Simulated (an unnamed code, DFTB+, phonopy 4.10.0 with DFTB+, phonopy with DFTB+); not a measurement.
# CuS (F-43m): cheap methods against DFT phonons, part 2 of 3

Wanted: phonons of CuS (F-43m) from tight binding beside DFT, with their cost.

unnamed code; DFT LDA, scalar-relativistic, plane waves, PAW (first level; the others are named where they enter).

So far, highest frequency (cm⁻¹): step 5 (reference phonons by linear response) 346.

**6. Forces on displaced supercells, DFTB+ GFN1-xTB**

Moving one atom of a 3×3×3 supercell by 0.02 Å and reading all forces gives a row of force constants; symmetry keeps the number of cells small. Extended tight binding keeps a minimal basis and fitted matrix elements, to save cost against DFT; its parameters were fitted to molecules.

This step: GFN1-xTB tight binding, periodic (DFTB+ 25.1).

forces.py reads:

```python
import os
import numpy as np
from ase.io import read, write
from ase.units import Rydberg
from ase.calculators.dftb import Dftb
from glob import glob

def calculator(label):
    return Dftb(label=label, directory=label, kpts={'size': (4, 4, 4), 'gamma': True}, Hamiltonian_='xTB', Hamiltonian_Method='GFN1-xTB', Hamiltonian_SCCTolerance=1e-8, Hamiltonian_MaxSCCIterations=200, Hamiltonian_Filling='Fermi { Temperature [K] = 1160 }', Hamiltonian_Mixer='Broyden { MixingParameter = 0.1 }')

forces = []
for name in sorted(glob('POSCAR-*')):
    atoms = read(name, format='vasp')
    atoms.calc = calculator(name.replace('POSCAR', 'disp'))
    forces.append(atoms.get_forces())
    print(name, 'energy', round(atoms.get_potential_energy(), 6), 'eV  largest force', round(float(abs(forces[-1]).max()), 5), 'eV/A', flush=True)
np.save('forces.npy', np.array(forces))
```

POSCAR reads:

```
Cu S 
 1.0000000000000000
    -2.5339409335844705   -0.0000000000000000    2.5339409335844705
    -0.0000000000000000    2.5339409335844705    2.5339409335844705
    -2.5339409335844705    2.5339409335844705    0.0000000000000000
 Cu  S  
   1   1
Direct
  0.2500000000000000  0.2500000000000000  0.2500000000000000
 -0.0000000000000000  0.0000000000000000  0.0000000000000000
```

displace.py reads:

```python
import phonopy
from phonopy.interface.calculator import read_crystal_structure, write_supercells_with_displacements
cell, info = read_crystal_structure('POSCAR', interface_mode='vasp')
ph = phonopy.Phonopy(cell, supercell_matrix=[3, 3, 3], primitive_matrix='P')
ph.generate_displacements(distance=0.02)
write_supercells_with_displacements('vasp', ph.supercell, ph.supercells_with_displacements)
ph.save('phonopy_disp.yaml')
print(len(ph.supercells_with_displacements), 'displaced supercells of', len(ph.supercell), 'atoms')
```

Started as:

```console
$ python displace.py
$ OMP_NUM_THREADS=2 python forces.py
```

The program printed:

```text
POSCAR-001 energy -6095.880462 eV  largest force 0.15756 eV/A
POSCAR-002 energy -6095.880343 eV  largest force 0.16811 eV/A
```

The largest force components lie between 0.16 and 0.17 eV/Å.

**7. From forces to phonons, DFTB+ GFN1-xTB**

Forces over shifts give the constants, symmetry fills in the rest, and the drift of the forces is removed so that the acoustic modes vanish at Γ. Only wavevectors that fit the supercell are exact.

phonons.py reads:

```python
import numpy as np
import phonopy

ph = phonopy.load('phonopy_disp.yaml', produce_fc=False, is_nac=False)
f = np.load('forces.npy')
ph.forces = f - f.mean(axis=1, keepdims=True)
ph.produce_force_constants()
ph.symmetrize_force_constants()
ph.run_mesh([3, 3, 3], is_gamma_center=True)
m = ph.get_mesh_dict()
for q, w, x in zip(m['qpoints'], m['weights'], m['frequencies']):
    print('q', np.round(q, 4), 'weight', w, 'THz', np.round(x, 3))
ph.run_mesh([15, 15, 15], is_gamma_center=True)
ph.run_thermal_properties(temperatures=[100, 300], cutoff_frequency=0.05)
for t, F, S, C in zip(*ph.thermal_properties.thermal_properties):
    print(f'T {t:.0f} K  F {F:.3f} kJ/mol  S {S:.3f} J/K/mol  Cv {C:.3f} J/K/mol')
```

Started as:

```console
$ python phonons.py
```

The program printed:

```text
<dir> DeprecationWarning: get_mesh_dict() is deprecated. Use the mesh property to access the Mesh result object; its qpoints, weights, frequencies, eigenvectors, and group_velocities attributes replace the dict keys.
  m = ph.get_mesh_dict()
q [0. 0. 0.] weight 1 THz [-0.    -0.     0.    10.658 10.658 10.658]
q [0.3333 0.     0.    ] weight 8 THz [ 0.19   0.19   4.975 10.67  11.103 11.103]
q [0.3333 0.3333 0.    ] weight 6 THz [ 1.146  1.146  6.044 10.151 11.249 11.249]
q [-0.3333  0.3333  0.    ] weight 12 THz [ 0.518  2.022  6.35   9.925 11.401 12.034]
T 100 K  F 6.456 kJ/mol  S 31.011 J/K/mol  Cv 23.421 J/K/mol
T 300 K  F -3.778 kJ/mol  S 68.204 J/K/mol  Cv 42.664 J/K/mol
```

Worked out from the results:

| Property | Result |
| --- | --- |
| share of modes beyond 3i cm⁻¹ on the dense interpolated mesh | 0.0255 |
| lowest frequency on the path | -21.90 cm⁻¹ |
| highest optical zone-centre mode (no LO-TO term) | 355.5 cm⁻¹ |
| lowest optical zone-centre mode | 355.5 cm⁻¹ |
| lowest mode on the q mesh (acoustic ones at the zone centre apart) | 6.34 cm⁻¹ |

No LO-TO term; unit eigenvectors of the mass-weighted matrix. Modes at Γ, with each element's share of the kinetic energy:

| mode | frequency (cm⁻¹) | symmetry | Cu % | S % |
| --- | --- | --- | --- | --- |
| 1 | 0.0 | T2 | 66 | 34 |
| 2 | 0.0 | T2 | 66 | 34 |
| 3 | 0.0 | T2 | 66 | 34 |
| 4 | 355.5 | T2 | 34 | 66 |
| 5 | 355.5 | T2 | 34 | 66 |
| 6 | 355.5 | T2 | 34 | 66 |

Frequencies (cm⁻¹) at each irreducible wavevector; negative means imaginary. Frequencies by wavevector:

| q (fractions) | star | mode 1 | mode 2 | mode 3 | mode 4 | mode 5 | mode 6 |
| --- | --- | --- | --- | --- | --- | --- | --- |
| 0 0 0 | 1 | 0 | 0 | 0 | 355.5 | 355.5 | 355.5 |
| 0.3333 0 0 | 8 | 6.34 | 6.34 | 166 | 355.9 | 370.3 | 370.3 |
| 0.3333 0.3333 0 | 6 | 38.22 | 38.22 | 201.6 | 338.6 | 375.2 | 375.2 |
| -0.3333 0.3333 0 | 12 | 17.26 | 67.44 | 211.8 | 331.1 | 380.3 | 401.4 |

Phonopy, no LO-TO term. The phonon branches at the labelled points (cm⁻¹):

| point | branch 1 | branch 2 | branch 3 | branch 4 | branch 5 | branch 6 |
| --- | --- | --- | --- | --- | --- | --- |
| Γ | 0 | 0 | 0 | 356 | 356 | 356 |
| halfway | 42 | 42 | 164 | 344 | 367 | 367 |
| X | -22 | -22 | 231 | 334 | 386 | 386 |
| halfway | -16 | 29 | 228 | 332 | 385 | 392 |
| U | 13 | 58 | 220 | 330 | 383 | 400 |
| jump to K | 13 | 58 | 220 | 330 | 383 | 400 |
| halfway | -19 | 52 | 164 | 343 | 368 | 376 |
| Γ | 0 | 0 | 0 | 356 | 356 | 356 |
| halfway | -6 | -6 | 142 | 352 | 365 | 365 |
| L | 14 | 14 | 181 | 365 | 376 | 376 |
| halfway | 27 | 64 | 200 | 338 | 380 | 396 |
| W | 22 | 66 | 221 | 324 | 393 | 397 |
| halfway | -2 | 43 | 226 | 329 | 390 | 392 |
| X | -22 | -22 | 231 | 334 | 386 | 386 |

The phonon branches as a text plot (rows in cm⁻¹):

```
    393 |           ***********                     *************
    375 |      *****     *********           **********
    357 |******                  ********************
    340 |     **********    ******                   **        **
    322 |               ****                           ********
    304 |
    287 |
    269 |
    252 |
    234 |           *****                                     ***
    216 |         **     ***                           *******
    199 |        *          ***                      **
    181 |       *              *               ******
    163 |      *                *            **
    146 |     *                  *          *
    128 |                         *        *
    110 |    *                            *
     93 |   *                      *
     75 |                   **           *             ***
     57 |  *             ***  ***   *   *            **   ****
     40 |    *****      *        **  **            **         *
     22 | ***     **   *  ***      **            ************  *
      5 |**              *   **      ****    ****            *
    -13 |           *****      ********  ****                 ***
         Γ           X  U|K            Γ         L        W     X
```

The phonon density of states has structure finer than the step of the table below, so its rows give means over 10 cm⁻¹, whole bins alone (the curve runs from -31 to 423 cm⁻¹). Peaks (cm⁻¹: height): Cu 23.3: 0.0348, 63.3: 0.0226, 217.6: 0.0160, 377.6: 0.0223; S 23.3: 0.0166, 334.7: 0.0375, 377.6: 0.0481.

Phonopy on the run's constants, 19x19x19 mesh, Gaussian sigma 3.2 cm-1. The phonon density of states by wavenumber; means over each step; values in 1/cm⁻¹/cell:

| wavenumber (cm⁻¹) | Cu | S |
| --- | --- | --- |
| -20 | 0.00308 | 0.00148 |
| -10 | 0.00581 | 0.00281 |
| 0 | 0.00347 | 0.00167 |
| 10 | 0.00842 | 0.00400 |
| 20 | 0.0262 | 0.0125 |
| 30 | 0.0269 | 0.0128 |
| 40 | 0.0169 | 0.00787 |
| 50 | 0.0161 | 0.00726 |
| 60 | 0.0201 | 0.00875 |
| 70 | 0.0101 | 0.00431 |
| 80 | 4.4e-4 | 2.0e-4 |
| 90 | 4.6e-4 | 2.1e-4 |
| 100 | 4.2e-4 | 1.8e-4 |
| 110 | 8.8e-4 | 3.7e-4 |
| 120 | 7.9e-4 | 3.2e-4 |
| 130 | 0.00138 | 5.3e-4 |
| 140 | 0.00149 | 5.4e-4 |
| 150 | 0.00237 | 8.1e-4 |
| 160 | 0.00321 | 9.9e-4 |
| 170 | 0.00507 | 0.00141 |
| 180 | 0.00965 | 0.00235 |
| 190 | 0.0124 | 0.00248 |
| 200 | 0.0135 | 0.00194 |
| 210 | 0.0151 | 0.00130 |
| 220 | 0.0138 | 5.2e-4 |
| 230 | 0.00412 | 6.2e-5 |
| 240 | 9.1e-5 | 0 |
| 250 | 0 | 0 |
| 260 | 0 | 0 |
| 270 | 0 | 0 |
| 280 | 0 | 0 |
| 290 | 0 | 0 |
| 300 | 0 | 0 |
| 310 | 0 | 7.4e-6 |
| 320 | 1.2e-4 | 0.00369 |
| 330 | 0.00220 | 0.0291 |
| 340 | 0.00575 | 0.0304 |
| 350 | 0.00609 | 0.0191 |
| 360 | 0.00662 | 0.0147 |
| 370 | 0.0141 | 0.0298 |
| 380 | 0.0207 | 0.0452 |
| 390 | 0.0144 | 0.0326 |
| 400 | 0.00739 | 0.0168 |
| 410 | 3.3e-4 | 7.5e-4 |

The thermal lines of the log leave the imaginary modes out and are not taken as results.

The highest mode goes from 346 cm⁻¹ in the first level to 402 cm⁻¹ in the same cell, which was relaxed with LDA and not with GFN1-xTB. Between the solved points the interpolation dips to 22i cm⁻¹, which a larger supercell would have to confirm.

**8. The two compared: unnamed-code LDA and DFTB+ GFN1-xTB**

Modes are matched by rank at each shared wavevector, so modes of unlike symmetry can be paired where their order differs.

Worked out from the results:

```yaml
root_mean_square_difference: 46.71 cm⁻¹
largest_difference: 64.12 cm⁻¹
root_mean_square_difference_on_the_path: 50.1 cm⁻¹
largest_difference_on_the_path: 103.4 cm⁻¹
```

The 12 of 21 modes that differ most. Frequencies side by side:

| q (reciprocal lattice) | mode | unnamed-code LDA (cm⁻¹) | DFTB+ GFN1-xTB (cm⁻¹) |
| --- | --- | --- | --- |
| 0 0 0 | 4 | 302.3 | 355.5 |
| 0 0 0 | 5 | 302.3 | 355.5 |
| 0 0 0 | 6 | 302.3 | 355.5 |
| 0 0 0.3333 | 1 | 63.69 | 6.34 |
| 0 0 0.3333 | 2 | 63.69 | 6.34 |
| 0 0 0.3333 | 5 | 320.8 | 370.3 |
| 0 0 0.3333 | 6 | 320.8 | 370.3 |
| 0 0.3333 0.3333 | 5 | 318.1 | 375.2 |
| 0 0.3333 0.3333 | 6 | 318.1 | 375.2 |
| 0 0.3333 -0.3333 | 1 | 81.38 | 17.26 |
| 0 0.3333 -0.3333 | 5 | 325.5 | 380.3 |
| 0 0.3333 -0.3333 | 6 | 346.2 | 401.4 |

Lines: unnamed-code LDA. The phonon branches at the labelled points (cm⁻¹):

| point | branch 1 | branch 2 | branch 3 | branch 4 | branch 5 | branch 6 |
| --- | --- | --- | --- | --- | --- | --- |
| Γ | 0 | 0 | 0 | 302 | 302 | 302 |
| halfway | 77 | 77 | 148 | 311 | 311 | 311 |
| X | 82 | 82 | 203 | 317 | 328 | 328 |
| halfway | 82 | 90 | 201 | 316 | 328 | 334 |
| U | 83 | 104 | 196 | 315 | 326 | 344 |
| K | 83 | 104 | 196 | 315 | 326 | 344 |
| halfway | 54 | 86 | 157 | 307 | 318 | 322 |
| Γ | 0 | 0 | 0 | 302 | 302 | 302 |
| halfway | 52 | 52 | 140 | 308 | 314 | 314 |
| L | 73 | 73 | 180 | 328 | 328 | 333 |
| halfway | 82 | 102 | 186 | 316 | 327 | 343 |
| W | 89 | 106 | 196 | 312 | 338 | 339 |
| halfway | 85 | 95 | 199 | 314 | 334 | 334 |
| X | 82 | 82 | 203 | 317 | 328 | 328 |

The same for DFTB+ GFN1-xTB:

| point | branch 1 | branch 2 | branch 3 | branch 4 | branch 5 | branch 6 |
| --- | --- | --- | --- | --- | --- | --- |
| Γ | 0 | 0 | 0 | 356 | 356 | 356 |
| X | -22 | -22 | 231 | 334 | 386 | 386 |
| U | 13 | 58 | 220 | 330 | 383 | 400 |
| K | 13 | 58 | 220 | 330 | 383 | 400 |
| Γ | 0 | 0 | 0 | 356 | 356 | 356 |
| L | 14 | 14 | 181 | 365 | 376 | 376 |
| W | 22 | 66 | 221 | 324 | 393 | 397 |
| X | -22 | -22 | 231 | 334 | 386 | 386 |

The first set of phonon branches as a text plot (rows in cm⁻¹):

```
    393 |
    375 |
    357 |
    340 |              ********                  **************
    322 |       ******************          ************      ***
    304 |********             ****************          ******
    287 |
    269 |
    252 |
    234 |
    216 |
    199 |         **********                           **********
    181 |        *          ***                ********
    163 |       *              **             *
    146 |      *                 *          **
    128 |     *                            *
    110 |    *           *****    *       *           *******
     93 |        **    **     ***  *                ** *********
     75 |   * ***  ************  *       *     ********        **
     57 |  * *                 ** * *   *   ***
     40 |   *                    ******   **
     22 | **                       **** **
      5 |*                           ***
    -13 |
         Γ           X   K             Γ         L        W     X
```

Differences on the mesh leave out the acoustic modes at Γ and count each listed wavevector once.

The largest difference on the solved modes is 64.1 cm⁻¹, 19 % of the first level's highest frequency, between 81 and 17 cm⁻¹ as paired by rank; along the path, away from Γ and branch by branch, the interpolated bands part by up to 103 cm⁻¹.

**9. The level's own cell, DFTB+ GFN1-xTB**

A level has its own equilibrium cell, which is sought here; levels that aren't relaxed below take the first one's cell. 

relax.py reads:

```python
import os
import numpy as np
from ase.io import read, write
from ase.units import Rydberg
from ase.calculators.dftb import Dftb
from ase.constraints import FixSymmetry
from ase.optimize import BFGS
from ase.filters import FrechetCellFilter

def calculator(label):
    return Dftb(label=label, directory=label, kpts={'size': (12, 12, 12), 'gamma': True}, Hamiltonian_='xTB', Hamiltonian_Method='GFN1-xTB', Hamiltonian_SCCTolerance=1e-8, Hamiltonian_MaxSCCIterations=200, Hamiltonian_Filling='Fermi { Temperature [K] = 1160 }', Hamiltonian_Mixer='Broyden { MixingParameter = 0.1 }')

atoms = read('POSCAR')
atoms.set_constraint(FixSymmetry(atoms))
atoms.calc = calculator('relax')
opt = BFGS(FrechetCellFilter(atoms), trajectory='relax.traj')
if not opt.run(fmax=0.002, steps=60):
    raise RuntimeError('relaxation not converged')
print('cell', atoms.cell.cellpar().round(4), 'volume per atom', round(atoms.get_volume() / len(atoms), 4))
atoms.set_constraint()
if not os.environ.get('OMPI_COMM_WORLD_RANK', '0').strip('0'):
    write('POSCAR_relaxed', atoms, format='vasp', direct=True, parallel=False)
```

POSCAR is that of step 6.

Started as:

```console
$ OMP_NUM_THREADS=2 python relax.py
```

The program printed:

```text
[clock times left out]
Step          Energy          fmax
BFGS:    0     -225.773432        1.854041
BFGS:    1     -225.894838        1.314002
BFGS:    2     -226.025105        0.189238
BFGS:    3     -226.026270        0.019237
BFGS:    4     -226.026056        0.000397
cell [ 3.7729  3.7729  3.7729 60.     60.     60.    ] volume per atom 18.9884
```

The steps of the relaxation:

| step | energy less that of the first step (eV) | volume (Å³) |
| --- | --- | --- |
| 1 | 0.0000 | 32.54 |
| 2 | -0.1214 | 33.86 |
| 3 | -0.2517 | 37.30 |
| 4 | -0.2528 | 37.91 |
| 5 | -0.2526 | 37.98 |

| conventional cell, symmetrised | before | after | change |
| --- | --- | --- | --- |
| a (Å) | 5.068 | 5.336 | +5.3 % |
| b (Å) | 5.068 | 5.336 | +5.3 % |
| c (Å) | 5.068 | 5.336 | +5.3 % |
| volume (Å³/atom) | 16.27 | 18.99 | +16.7 % |

The relaxed structure:

```cif
data_structure
_symmetry_space_group_name_H-M 'P 1'
_symmetry_Int_Tables_number 1
_cell_length_a 3.7729
_cell_length_b 3.7729
_cell_length_c 3.7729
_cell_angle_alpha 60.000
_cell_angle_beta 60.000
_cell_angle_gamma 60.000
_cell_volume 37.98
loop_
_atom_site_label
_atom_site_type_symbol
_atom_site_fract_x
_atom_site_fract_y
_atom_site_fract_z
_atom_site_occupancy
Cu1 Cu 0.25000 0.25000 0.25000 1
S2 S 0.00000 0.00000 0.00000 1
```

Worked out from the results:

| Property | Result |
| --- | --- |
| volume per atom | 18.99 Å³ |

Its volume is 16.7 % above that of the first level.

**10. Forces on displaced supercells, DFTB+ GFN1-xTB (own cell)**

forces.py is that of step 6.

POSCAR reads:

```
Cu S 
 1.0000000000000000
    -2.6678594000000007    0.0000000000000000    2.6678594000000007
     0.0000000000000000    2.6678594000000002    2.6678594000000011
    -2.6678594000000007    2.6678594000000002    0.0000000000000000
 Cu  S  
   1   1
Direct
  0.2500000000000001  0.2500000000000000  0.2499999999999999
 -0.0000000000000000  0.0000000000000000  0.0000000000000000
```

displace.py is that of step 6.

Started as:

```console
$ python displace.py
$ OMP_NUM_THREADS=2 python forces.py
```

The program printed:

```text
POSCAR-001 energy -6102.702165 eV  largest force 0.09646 eV/A
POSCAR-002 energy -6102.702112 eV  largest force 0.10231 eV/A
```

The largest force components lie between 0.096 and 0.10 eV/Å.

(Part 2 of 3 ends here.)

[Host names and launcher messages were left out of these logs when they were recorded.]

[Logs are printed without paths, hosts, clocks, repeated set-up lines and the standing remarks that a program may print on its own settings, such as how far it seeks lower states.]

[Hosts, paths, dates, database ids (printed as entryN), source tags and the programs' standing remarks are cut or masked in the printed files.]
